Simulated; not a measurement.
# BN (F-43m) under uniaxial strain along [001], part 2 of 2

Aim: how do the optical modes of BN (F-43m) shift and split under this strain?

DFT LDA, scalar-relativistic, plane waves, PAW; PAW set soft_1.

So far, mean high-frequency dielectric constant: step 5 (modes at rest) 4.57; step 7 (strain 4 %) 4.60.

## Step 9: Zone-centre modes of the member: uniaxial strain of -4 % along [001]

The zone-centre modes follow for uniaxial strain of -4 % along [001], with the response to a field.

Contents of input.yaml:

```yaml
crystal:
  lattice:
    - [0.0, 1.8052468058, 1.7183283024]
    - [1.8052468058, 0.0, 1.7183283024]
    - [1.8052468058, 1.8052468058, 0.0]
  atoms:
    - { symbol: B, position: [0.0, 0.0, 0.0] }
    - { symbol: "N", position: [0.25, 0.25, 0.25] }
kpoints:
  mp_grid: { grid: [12, 12, 12] }
hamiltonian:
  xc: lda
  pseudopotentials: { kind: paw, paw: { folder: soft_1 }, xc_functional: pbe }
scf:
  occupations: { method: fixed }
output:
  eigenvalues: true
phonons:
  method: dfpt
  dielectric: true
  rigid_motions: translations
```

On the command line:

```console
dft run input.yaml --threads 4 --pin off --max-ram 10240MiB --backend cpu --events-out ev --progress --plain --runs-dir out
```

Elapsed: 16 s, on 4 threads of Arm Neoverse V1, shared host; peak memory 0.54 GiB.

Numbers from this step:

* sum-rule residual before enforcement: 1.09e-4 eV/Å²
* miss of the charge sum rule: 2.39e-6 e
* highest optical mode at the zone centre (no LO-TO term): 1110 cm⁻¹
* lowest optical zone-centre mode: 1086 cm⁻¹
* mean high-frequency dielectric constant: 4.559
* largest Born charge (third of the trace): 1.874 e
* mean static dielectric constant: 6.677
* top of the zone-centre spectrum with the field: 1324 cm⁻¹

Without the LO-TO term. Patterns of degenerate modes are one choice out of their space. The modes at Γ (shares of kinetic energy by element, %):

```
mode  frequency (cm⁻¹)  symmetry  B %  N %
   1               0.0  acoustic   44   56
   2               0.0  acoustic   44   56
   3               0.0  acoustic   44   56
   4            1086.0         E   56   44
   5            1086.0         E   56   44
   6            1109.8        B2   56   44
```

Transverse modes. Lines of the infrared spectrum (strongest = 100):

```
position (cm⁻¹)  label  relative intensity
           1086      E                 100
           1110     B2                  43
```

Without the LO-TO term the lowest optical mode is real, 1086 cm⁻¹, and the highest lies at 1109.8 cm⁻¹.

## Step 10: All members side by side

The members are set side by side, also those not shown above.

Stress is positive in compression; energies are extrapolated to zero smearing, and E0 is that at rest; the axis is the direction of the strain; the edges not held and the atoms are relaxed in each cell. State of the crystal along the series:

```
strain (%)  stress along the axis (GPa)  free strain along [100] (%)  free strain along [010] (%)  E - E0 (meV/atom)  gap on mesh (eV)  ε∞ along the axis  ε∞ across the axis, mean  ε0 along the axis  ε0 across the axis, mean  largest Born charge in size, a third of the trace (e)  top mode with the field, highest of q along x, y and z (cm⁻¹)
        -4                        29.69                        0.856                        0.856              21.61             3.523              4.416                      4.63              6.282                     6.874                                                  1.874                                                           1324
        -3                        22.36                       0.6214                       0.6214              12.15             3.739               4.45                     4.612              6.382                     6.831                                                  1.873                                                           1318
        -2                        14.96                       0.4008                       0.4008              5.392             3.955              4.486                     4.595              6.492                     6.795                                                  1.873                                                           1312
        -1                          7.5                       0.1934                       0.1934              1.342             4.173              4.525                      4.58              6.613                     6.766                                                  1.875                                                           1304
         0                    -0.007875                            0                            0                  0             4.389              4.566                     4.566              6.744                     6.744                                                  1.877                                                           1296
         1                       -7.534                      -0.1821                      -0.1821              1.348             4.273              4.609                     4.554              6.887                     6.727                                                  1.881                                                           1289
         2                       -15.07                      -0.3511                      -0.3511              5.387             4.159              4.655                     4.544              7.043                     6.716                                                  1.885                                                           1281
         3                       -22.59                      -0.5075                      -0.5075              12.05             4.049              4.703                     4.535              7.212                      6.71                                                   1.89                                                           1273
         4                       -30.07                      -0.6515                      -0.6515              21.36             3.942              4.753                     4.527              7.395                      6.71                                                  1.896                                                           1264
```

Without the LO-TO term; optical modes are counted from below at rest and tracked from member to member by their patterns, and modes that stay within 0.3 cm⁻¹ of each other stand once; labels, where given, are those at rest; the edges not held and the atoms are relaxed in each cell. Optical modes along the series:

```
strain (%)  optical mode 1 T2, singlet (cm⁻¹)  optical mode 2 T2, doublet (cm⁻¹)
        -4                               1110                               1086
        -3                               1100                               1082
        -2                               1090                               1078
        -1                               1079                               1073
         0                               1067                               1067
         1                               1054                               1060
         2                               1040                               1054
         3                               1025                               1046
         4                               1009                               1038
```

Value and slope at zero strain of a cubic (a lower polynomial where under five rows exist) through the rows within 2 % of rest. Slopes at rest:

```
                      mode  frequency (cm⁻¹)  shift per percent of strain (cm⁻¹)  shift per GPa of compressive stress (cm⁻¹)
optical mode 1 T2, singlet              1067                              -12.64                                        1.68
optical mode 2 T2, doublet              1067                               -6.05                                        0.81
```

## Step 11: What came out

```
members                                                          : 9
highest optical mode at the zone centre (no LO-TO term), at rest : 1067 cm⁻¹
Young’s modulus along [001]                                      : 752 GPa
optical mode 1 T2, singlet, shift per percent                    : -12.64 cm⁻¹
optical mode 2 T2, doublet, shift per percent                    : -6.05 cm⁻¹
```

**Reading.** The stress changes by 7.52 GPa for each percent, a Young’s modulus of 752 GPa along [001]. For each percent the free edge responds with -0.19 %. The strain lowers the symmetry: the level at 1066.7 cm⁻¹ splits, into 1109.8 and 1086.0 cm⁻¹ at -4 %. The fastest shift in the table of slopes is -12.6 cm⁻¹ for each percent (optical mode 1 T2, singlet), or 1.7 cm⁻¹ for each GPa of compressive stress. For small strain, the measured shift of a line that Raman or infrared light can see, divided by its slope, estimates the stress, if the state of stress is of this kind. For infrared-active modes these slopes hold for the transverse lines; longitudinal ones carry the field and shift otherwise. These are harmonic frequencies at zero temperature: anharmonic shifts, linewidths and thermal expansion are left out. The PAW files were made for PBE; the program adapts parts of them to the functional of the run, but their partial waves stay those of PBE, an approximation that was not tested in this session. Only the zone centre was solved, so an instability at another wavevector cannot show here.

[Logs are printed without paths, hosts, clocks, repeated set-up lines and the standing remarks that a program may print on its own settings, such as how far it seeks lower states.]

[Hosts, paths, dates, database ids (printed as entryN), source tags and the programs' standing remarks are cut or masked in the printed files.]
